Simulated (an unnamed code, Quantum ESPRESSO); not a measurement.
# MoP (P-6m2): electron–phonon coupling with Quantum ESPRESSO, part 2 of 4

Each step names its level of theory.

So far. Step 2 (Tight relaxation): The largest force is now zero by symmetry and the largest stress component 0.0068 GPa. Step 3 (Second program, ground state): With these potentials, mesh and smearing the cell is at -0.31 GPa. The relaxed cell has a = 3.241, c = 3.194 Å (conventional setting).

## Step 4: Phonons and couplings with ph.x: Fermi–Dirac smearing of 0.1 eV

Level of this step: DFT PBE, scalar-relativistic, plane waves, GBRV ultrasoft pseudopotentials (Quantum ESPRESSO).

ph.x gives each mode's frequency and linewidth; λ of a mode follows from Gaussian double-delta sums over the k mesh, here at four widths.

ph.in reads:

```
phonons and couplings
 &inputph
    prefix='x',
    outdir='./tmp',
    tr2_ph=1.0d-15,
    fildyn='x.dyn',
    fildvscf='dvscf',
    ldisp=.true.,
    nq1=3,
    nq2=3,
    nq3=2,
    electron_phonon='simple',
    el_ph_ngauss=0,
    el_ph_sigma=0.00734986,
    el_ph_nsigma=4,
    alpha_mix(1)=0.5,
    amass(1)=95.95,
    amass(2)=30.9738,
 /
```

On the command line:

```sh
$ OMP_NUM_THREADS=1 mpirun -n 4 ph.x -nk 4 -in ph.in > ph.x.log
```

The log of the run:

```text
[banner, memory and clock lines left out]
Program PHONON v.7.5

     ./tmp/x.save/

     IMPORTANT: XC functional enforced from input :
     Exchange-correlation= PBE
                           (   1   4   3   4   0   0   0)
     Any further DFT definition will be discarded
     Please, verify this is what you really want

     G-vector sticks info

     Reading collected, re-writing distributed wavefunctions in ./tmp/

     Dynamical matrices for ( 3, 3, 2)  uniform grid of q-points
     (   6 q-points):
       N         xq(1)         xq(2)         xq(3)
       1   0.000000000   0.000000000   0.000000000
       2   0.000000000   0.000000000  -0.507357784
       3   0.000000000   0.384900179   0.000000000
       4   0.000000000   0.384900179  -0.507357784
       5   0.333333333   0.577350269   0.000000000
       6   0.333333333   0.577350269  -0.507357784

     Number and degeneracy of irreps per q-point
       N         xq(1)         xq(2)         xq(3)   N irreps
       1   0.000000000   0.000000000   0.000000000       4
        2   2   1   1
       2   0.000000000   0.000000000  -0.507357784       4
        1   2   1   2
       3   0.000000000   0.384900179   0.000000000       6
     No degeneracy
       4   0.000000000   0.384900179  -0.507357784       6
     No degeneracy
       5   0.333333333   0.577350269   0.000000000       6
     No degeneracy
       6   0.333333333   0.577350269  -0.507357784       6
     No degeneracy

     Saving dvscf to file. Distribute only q points, not irreducible representations.

     Calculation of q =    0.0000000   0.0000000   0.0000000

     phonons and couplings

     bravais-lattice index     =            4
     lattice parameter (alat)  =       6.1250  a.u.
     unit-cell volume          =     196.1080 (a.u.)^3
     number of atoms/cell      =            2
     number of atomic types    =            2
     kinetic-energy cut-off    =      45.0000  Ry
     charge density cut-off    =     360.0000  Ry
     convergence threshold     =      1.0E-15
     beta                      =       0.5000
     number of iterations used =            4
     Exchange-correlation= PBE
                           (   1   4   3   4   0   0   0)

     celldm(1)=    6.12496  celldm(2)=    0.00000  celldm(3)=    0.98550
     celldm(4)=    0.00000  celldm(5)=    0.00000  celldm(6)=    0.00000

     crystal axes: (cart. coord. in units of alat)
               a(1) = (  1.0000  0.0000  0.0000 )
               a(2) = ( -0.5000  0.8660  0.0000 )
               a(3) = (  0.0000  0.0000  0.9855 )

     reciprocal axes: (cart. coord. in units 2 pi/alat)
               b(1) = (  1.0000  0.5774 -0.0000 )
               b(2) = (  0.0000  1.1547  0.0000 )
               b(3) = (  0.0000 -0.0000  1.0147 )

     Atoms inside the unit cell:

     Cartesian axes

     site n.  atom      mass           positions (alat units)
        1  Mo     95.9500   tau(    1) = (    0.00000    0.00000    0.00000  )
        2  P      30.9738   tau(    2) = (   -0.00000    0.57735    0.49275  )

     Computing dynamical matrix for
                    q = (   0.0000000   0.0000000   0.0000000 )

     13 Sym.Ops. (with q -> -q+G )

     G cutoff =  342.0966  (  22591 G-vectors)     FFT grid: ( 40, 40, 40)
     G cutoff =  171.0483  (   7927 G-vectors)  smooth grid: ( 27, 27, 25)

     number of k points=   114  Fermi-Dirac smearing, width (Ry)=  0.0073

     PseudoPot. # 1 for Mo read from file:
     ./pseudo/Mo.upf
     Pseudo is Ultrasoft + core correction, Zval = 14.0
     Using radial grid of  889 points,  6 beta functions with:
                l(1) =   0
                l(2) =   0
                l(3) =   1
                l(4) =   1
                l(5) =   2
                l(6) =   2
     Q(r) pseudized with  6 coefficients,  rinner =    1.000   1.000   1.000
                                                       1.000   1.000

     PseudoPot. # 2 for P  read from file:
     ./pseudo/P.upf
     Pseudo is Ultrasoft + core correction, Zval =  5.0
     Using radial grid of  903 points,  6 beta functions with:
                l(1) =   0
                l(2) =   0
                l(3) =   1
                l(4) =   1
                l(5) =   2
                l(6) =   2
     Q(r) pseudized with  8 coefficients,  rinner =    1.300   1.300   1.300
                                                       1.300   1.300

     Mode symmetry, D_3h (-62m) point group:

     Atomic displacements:
     There are    4 irreducible representations

     Representation     1      2 modes -  To be done

     Representation     2      2 modes -  To be done

     Representation     3      1 modes -  To be done

     Representation     4      1 modes -  To be done

     Alpha used in Ewald sum =   2.8000

     Representation #   1 modes #   1   2

     Self-consistent Calculation

     Pert. #  1: Fermi energy shift (Ry) =    -1.1565E-18    -3.1347E-38
     Pert. #  2: Fermi energy shift (Ry) =     1.5902E-18    -6.2693E-38

      thresh= 1.000E-02 alpha_mix =  0.500 |ddv_scf|^2 =  1.300E-07

     Pert. #  1: Fermi energy shift (Ry) =    -2.8912E-19    -1.2245E-40
     Pert. #  2: Fermi energy shift (Ry) =     1.3010E-18     0.0000E+00

      thresh= 3.606E-05 alpha_mix =  0.500 |ddv_scf|^2 =  7.137E-09

     Pert. #  1: Fermi energy shift (Ry) =     0.0000E+00     3.0612E-41
     Pert. #  2: Fermi energy shift (Ry) =     8.6736E-19    -9.1835E-41

      thresh= 8.448E-06 alpha_mix =  0.500 |ddv_scf|^2 =  1.103E-09

     Pert. #  1: Fermi energy shift (Ry) =    -2.8912E-19    -7.6530E-42
     Pert. #  2: Fermi energy shift (Ry) =     1.0119E-18    -1.5306E-41

      thresh= 3.321E-06 alpha_mix =  0.500 |ddv_scf|^2 =  4.801E-12

     Pert. #  1: Fermi energy shift (Ry) =     1.4456E-19     2.3915E-43
     Pert. #  2: Fermi energy shift (Ry) =     8.6736E-19     4.7831E-43

      thresh= 2.191E-07 alpha_mix =  0.500 |ddv_scf|^2 =  1.224E-13

     Pert. #  1: Fermi energy shift (Ry) =     0.0000E+00     4.7831E-43
     Pert. #  2: Fermi energy shift (Ry) =     2.8912E-19     9.5662E-43

      thresh= 3.499E-08 alpha_mix =  0.500 |ddv_scf|^2 =  3.485E-15

     Pert. #  1: Fermi energy shift (Ry) =    -1.4456E-19     4.7831E-43
     Pert. #  2: Fermi energy shift (Ry) =     1.4456E-19     9.5662E-43

      thresh= 5.903E-09 alpha_mix =  0.500 |ddv_scf|^2 =  3.097E-16

     End of self-consistent calculation

     Convergence has been achieved

     Representation #   2 modes #   3   4

     Self-consistent Calculation

     Pert. #  1: Fermi energy shift (Ry) =    -8.6736E-19     0.0000E+00
     Pert. #  2: Fermi energy shift (Ry) =     7.2280E-19     0.0000E+00

[...]
P                 5.00    30.97380     P ( 1.00)

     12 Sym. Ops. (no inversion) found

   Cartesian axes

     site n.     atom                  positions (alat units)
         1        Mo     tau(   1) = (   0.0000000   0.0000000   0.0000000  )
         2        P      tau(   2) = (  -0.0000000   0.5773503   0.4927489  )

     number of k points=   600  Fermi-Dirac smearing, width (Ry)=  0.0073

     Number of k-points >= 100: set verbosity='high' to print them.

     Dense  grid:    22591 G-vectors     FFT dimensions: (  40,  40,  40)

     Smooth grid:     7927 G-vectors     FFT dimensions: (  27,  27,  25)

     The potential is recalculated from file :
     ./tmp/_ph0/x.q_6/x.save/charge-density

     Starting wfcs are   17 atomic +    2 random wfcs

     Band Structure Calculation
     Davidson diagonalization with overlap

     ethr =  5.26E-11,  avg # of iterations = 17.9

     End of band structure calculation

     Number of k-points >= 100: set verbosity='high' to print the bands.

     the Fermi energy is    17.1318 ev

     Writing config to output data dir ./tmp/_ph0/x.q_6/x.save/ :
     XML data file

     phonons and couplings

     bravais-lattice index     =            4
     lattice parameter (alat)  =       6.1250  a.u.
     unit-cell volume          =     196.1080 (a.u.)^3
     number of atoms/cell      =            2
     number of atomic types    =            2
     kinetic-energy cut-off    =      45.0000  Ry
     charge density cut-off    =     360.0000  Ry
     convergence threshold     =      1.0E-15
     beta                      =       0.5000
     number of iterations used =            4
     Exchange-correlation= PBE
                           (   1   4   3   4   0   0   0)

     celldm(1)=    6.12496  celldm(2)=    0.00000  celldm(3)=    0.98550
     celldm(4)=    0.00000  celldm(5)=    0.00000  celldm(6)=    0.00000

     crystal axes: (cart. coord. in units of alat)
               a(1) = (  1.0000  0.0000  0.0000 )
               a(2) = ( -0.5000  0.8660  0.0000 )
               a(3) = (  0.0000  0.0000  0.9855 )

     reciprocal axes: (cart. coord. in units 2 pi/alat)
               b(1) = (  1.0000  0.5774 -0.0000 )
               b(2) = (  0.0000  1.1547  0.0000 )
               b(3) = (  0.0000 -0.0000  1.0147 )

     Atoms inside the unit cell:

     Cartesian axes

     site n.  atom      mass           positions (alat units)
        1  Mo     95.9500   tau(    1) = (    0.00000    0.00000    0.00000  )
        2  P      30.9738   tau(    2) = (   -0.00000    0.57735    0.49275  )

     Computing dynamical matrix for
                    q = (   0.3333333   0.5773503  -0.5073578 )

      6 Sym.Ops. (no q -> -q+G )

     G cutoff =  342.0966  (  22591 G-vectors)     FFT grid: ( 40, 40, 40)
     G cutoff =  171.0483  (   7927 G-vectors)  smooth grid: ( 27, 27, 25)

     number of k points=   600  Fermi-Dirac smearing, width (Ry)=  0.0073

     PseudoPot. # 1 for Mo read from file:
     ./pseudo/Mo.upf
     Pseudo is Ultrasoft + core correction, Zval = 14.0
     Using radial grid of  889 points,  6 beta functions with:
[...]
l(5) =   2
                l(6) =   2
     Q(r) pseudized with  6 coefficients,  rinner =    1.000   1.000   1.000
                                                       1.000   1.000

     PseudoPot. # 2 for P  read from file:
     ./pseudo/P.upf
     Pseudo is Ultrasoft + core correction, Zval =  5.0
     Using radial grid of  903 points,  6 beta functions with:
                l(1) =   0
                l(2) =   0
                l(3) =   1
                l(4) =   1
                l(5) =   2
                l(6) =   2
     Q(r) pseudized with  8 coefficients,  rinner =    1.300   1.300   1.300
                                                       1.300   1.300

     Mode symmetry, C_3h (-6)   point group:

     Atomic displacements:
     There are    6 irreducible representations

     Representation     1      1 modes -  To be done

     Representation     2      1 modes -  To be done

     Representation     3      1 modes -  To be done

     Representation     4      1 modes -  To be done

     Representation     5      1 modes -  To be done

     Representation     6      1 modes -  To be done

     Alpha used in Ewald sum =   2.8000

     Representation #   1 mode #   1

     Self-consistent Calculation

[...]
End of self-consistent calculation

     Convergence has been achieved

     Representation #   2 mode #   2

     Self-consistent Calculation

[...]
End of self-consistent calculation

     Convergence has been achieved

     Representation #   3 mode #   3

     Self-consistent Calculation

[...]
End of self-consistent calculation

     Convergence has been achieved

     Representation #   4 mode #   4

     Self-consistent Calculation

[...]
End of self-consistent calculation

     Convergence has been achieved

     Representation #   5 mode #   5

     Self-consistent Calculation

[...]
thresh= 3.890E-09 alpha_mix =  0.500 |ddv_scf|^2 =  5.960E-17

     End of self-consistent calculation

     Convergence has been achieved

     Representation #   6 mode #   6

     Self-consistent Calculation

      thresh= 1.000E-02 alpha_mix =  0.500 |ddv_scf|^2 =  3.877E-06

      thresh= 1.969E-04 alpha_mix =  0.500 |ddv_scf|^2 =  8.822E-08

      thresh= 2.970E-05 alpha_mix =  0.500 |ddv_scf|^2 =  7.767E-09

      thresh= 8.813E-06 alpha_mix =  0.500 |ddv_scf|^2 =  9.080E-12

      thresh= 3.013E-07 alpha_mix =  0.500 |ddv_scf|^2 =  6.440E-13

      thresh= 8.025E-08 alpha_mix =  0.500 |ddv_scf|^2 =  1.613E-14

      thresh= 1.270E-08 alpha_mix =  0.500 |ddv_scf|^2 =  2.086E-16

     End of self-consistent calculation

     Convergence has been achieved

     Number of q in the star =    2
     List of q in the star:
          1   0.333333333   0.577350269  -0.507357784
          2  -0.333333333   0.577350269   0.507357784

     Diagonalizing the dynamical matrix

     q = (    0.333333333   0.577350269  -0.507357784 )

 **************************************************************************
     freq (    1) =       5.451313 [THz] =     181.836222 [cm-1]
     freq (    2) =       6.734141 [THz] =     224.626770 [cm-1]
     freq (    3) =       7.107301 [THz] =     237.074031 [cm-1]
     freq (    4) =      11.024373 [THz] =     367.733510 [cm-1]
     freq (    5) =      11.320798 [THz] =     377.621162 [cm-1]
     freq (    6) =      11.524934 [THz] =     384.430432 [cm-1]
 **************************************************************************

     Mode symmetry, C_3h (-6)   point group:

     freq (   1-   1) =        181.8  [cm-1]   --> E'*
     freq (   2-   2) =        224.6  [cm-1]   --> E'
     freq (   3-   3) =        237.1  [cm-1]   --> A''
     freq (   4-   4) =        367.7  [cm-1]   --> E''
     freq (   5-   5) =        377.6  [cm-1]   --> A''
     freq (   6-   6) =        384.4  [cm-1]   --> E'*

     Gaussian Broadening:   0.007 Ry, ngauss=   0
     DOS =  6.158526 states/spin/Ry/Unit Cell at Ef= 17.127547 eV
     double delta at Ef = 63.829674
[...]
Gaussian Broadening:   0.015 Ry, ngauss=   0
     DOS =  6.108109 states/spin/Ry/Unit Cell at Ef= 17.128060 eV
     double delta at Ef = 70.030549
[...]
Gaussian Broadening:   0.022 Ry, ngauss=   0
     DOS =  5.906113 states/spin/Ry/Unit Cell at Ef= 17.135124 eV
     double delta at Ef = 59.445881
[...]
lambda(    5)=  0.0035   gamma=    2.54 GHz
     lambda(    6)=  0.0247   gamma=   18.51 GHz

     Gaussian Broadening:   0.029 Ry, ngauss=   0
     DOS =  5.713739 states/spin/Ry/Unit Cell at Ef= 17.145834 eV
     double delta at Ef = 53.368341
     lambda(    1)=  0.0366   gamma=    5.94 GHz
     lambda(    2)=  0.1357   gamma=   33.57 GHz
     lambda(    3)=  0.0055   gamma=    1.51 GHz
     lambda(    4)=  0.0134   gamma=    8.92 GHz
     lambda(    5)=  0.0046   gamma=    3.25 GHz
     lambda(    6)=  0.0239   gamma=   17.35 GHz
```

This step gave:

```
highest frequency, solved or plainly interpolated : 432.6 cm⁻¹
omega log against width                           : 27.69, 27.97, 28.35, 28.6 meV, at widths 0.1 to 0.4 eV
```

As ph.x prints them, no sum rule imposed; at the zone centre the sum is no linewidth. Double-delta sums:

```tsv
q1	q2	q3	star	mode	omega (meV)	lambda_q, sigma 0.1 eV	lambda_q, sigma 0.2 eV	lambda_q, sigma 0.3 eV	lambda_q, sigma 0.4 eV	half width at sigma 0.2 (meV)
0	0	0	1	1	-0.1829	0	0	0	0	0
0	0	0	1	2	-0.1829	0	0	0	0	0
0	0	0	1	3	0.3605	0	0	0	0	0
0	0	0	1	4	48.1	0.0179	0.0142	0.0122	0.0098	0.04628
0	0	0	1	5	49.25	0.2819	0.1439	0.0954	0.0721	0.4924
0	0	0	1	6	49.25	0.2819	0.1439	0.0954	0.0721	0.4924
0	0	-0.5	1	1	24.03	4.00e-4	6.00e-4	0.0022	0.004	4.96e-4
0	0	-0.5	1	2	24.03	4.00e-4	6.00e-4	0.0022	0.004	4.96e-4
0	0	-0.5	1	3	33.7	0.0023	0.0068	0.0425	0.0732	0.01092
0	0	-0.5	1	4	36.46	0.0034	0.0048	0.0073	0.009	0.008974
0	0	-0.5	1	5	36.46	0.0034	0.0048	0.0073	0.009	0.008974
0	0	-0.5	1	6	53.64	0.0752	0.0768	0.0702	0.0754	0.3117
0	0.3333	0	6	1	14.25	0.0164	0.0401	0.0393	0.0399	0.0115
0	0.3333	0	6	2	20.56	0.009	0.03	0.0357	0.0407	0.01787
0	0.3333	0	6	3	25.62	0.1214	0.1102	0.1034	0.1007	0.1019
0	0.3333	0	6	4	43.43	0.0087	0.0331	0.044	0.0477	0.08805
0	0.3333	0	6	5	46.89	0.0108	0.0237	0.025	0.026	0.07349
0	0.3333	0	6	6	52.96	0.0375	0.0481	0.0481	0.046	0.1902
0	0.3333	-0.5	6	1	22.22	0.4841	0.3037	0.2206	0.1773	0.2115
0	0.3333	-0.5	6	2	26.39	0.1718	0.0731	0.0458	0.0365	0.07184
0	0.3333	-0.5	6	3	30.01	0.024	0.0261	0.022	0.0187	0.03321
0	0.3333	-0.5	6	4	40.18	0.0312	0.0331	0.0291	0.0274	0.07543
0	0.3333	-0.5	6	5	45.62	0.0117	0.0088	0.0075	0.007	0.02593
0	0.3333	-0.5	6	6	50.03	0.1574	0.0752	0.0495	0.0387	0.2654
0.3333	0.3333	0	2	1	22.25	0.9321	0.4425	0.3096	0.2482	0.3091
0.3333	0.3333	0	2	2	25.1	0.0276	0.0499	0.0556	0.0581	0.04429
0.3333	0.3333	0	2	3	26.37	0.4497	0.2117	0.1464	0.1178	0.2077
0.3333	0.3333	0	2	4	41.18	0.1206	0.0823	0.0696	0.0618	0.1969
0.3333	0.3333	0	2	5	46.19	0.2083	0.0838	0.0532	0.0411	0.2522
0.3333	0.3333	0	2	6	51.01	0.0102	0.0096	0.0131	0.0148	0.03536
0.3333	0.3333	-0.5	2	1	22.54	0.0459	0.0483	0.0391	0.0366	0.03462
0.3333	0.3333	-0.5	2	2	27.85	0.2294	0.2363	0.1675	0.1357	0.2585
0.3333	0.3333	-0.5	2	3	29.39	0.0058	0.0065	0.0055	0.0055	0.007858
0.3333	0.3333	-0.5	2	4	45.59	0.015	0.0169	0.0148	0.0134	0.0495
0.3333	0.3333	-0.5	2	5	46.82	8.00e-4	0.0018	0.0035	0.0046	0.005625
0.3333	0.3333	-0.5	2	6	47.66	0.0294	0.0301	0.0247	0.0239	0.09653
```

Mean over the q mesh without its centre; few wavevectors enter, so none of the widths can be taken as converged. Coupling constant λ, lambda against Gaussian width:

```tsv
Gaussian width (eV)	coupling constant λ, lambda
0.100	0.632
0.200	0.433
0.300	0.350
0.400	0.314
```

λ runs from 0.632 at 0.1 eV to 0.314 at 0.4 eV.

(Part 2 of 4 ends here.)

[Logs are printed without paths, hosts, clocks, repeated set-up lines and the standing remarks that a program may print on its own settings, such as how far it seeks lower states.]

[Hosts, paths, dates, database ids (printed as entryN), source tags and the programs' standing remarks are cut or masked in the printed files.]
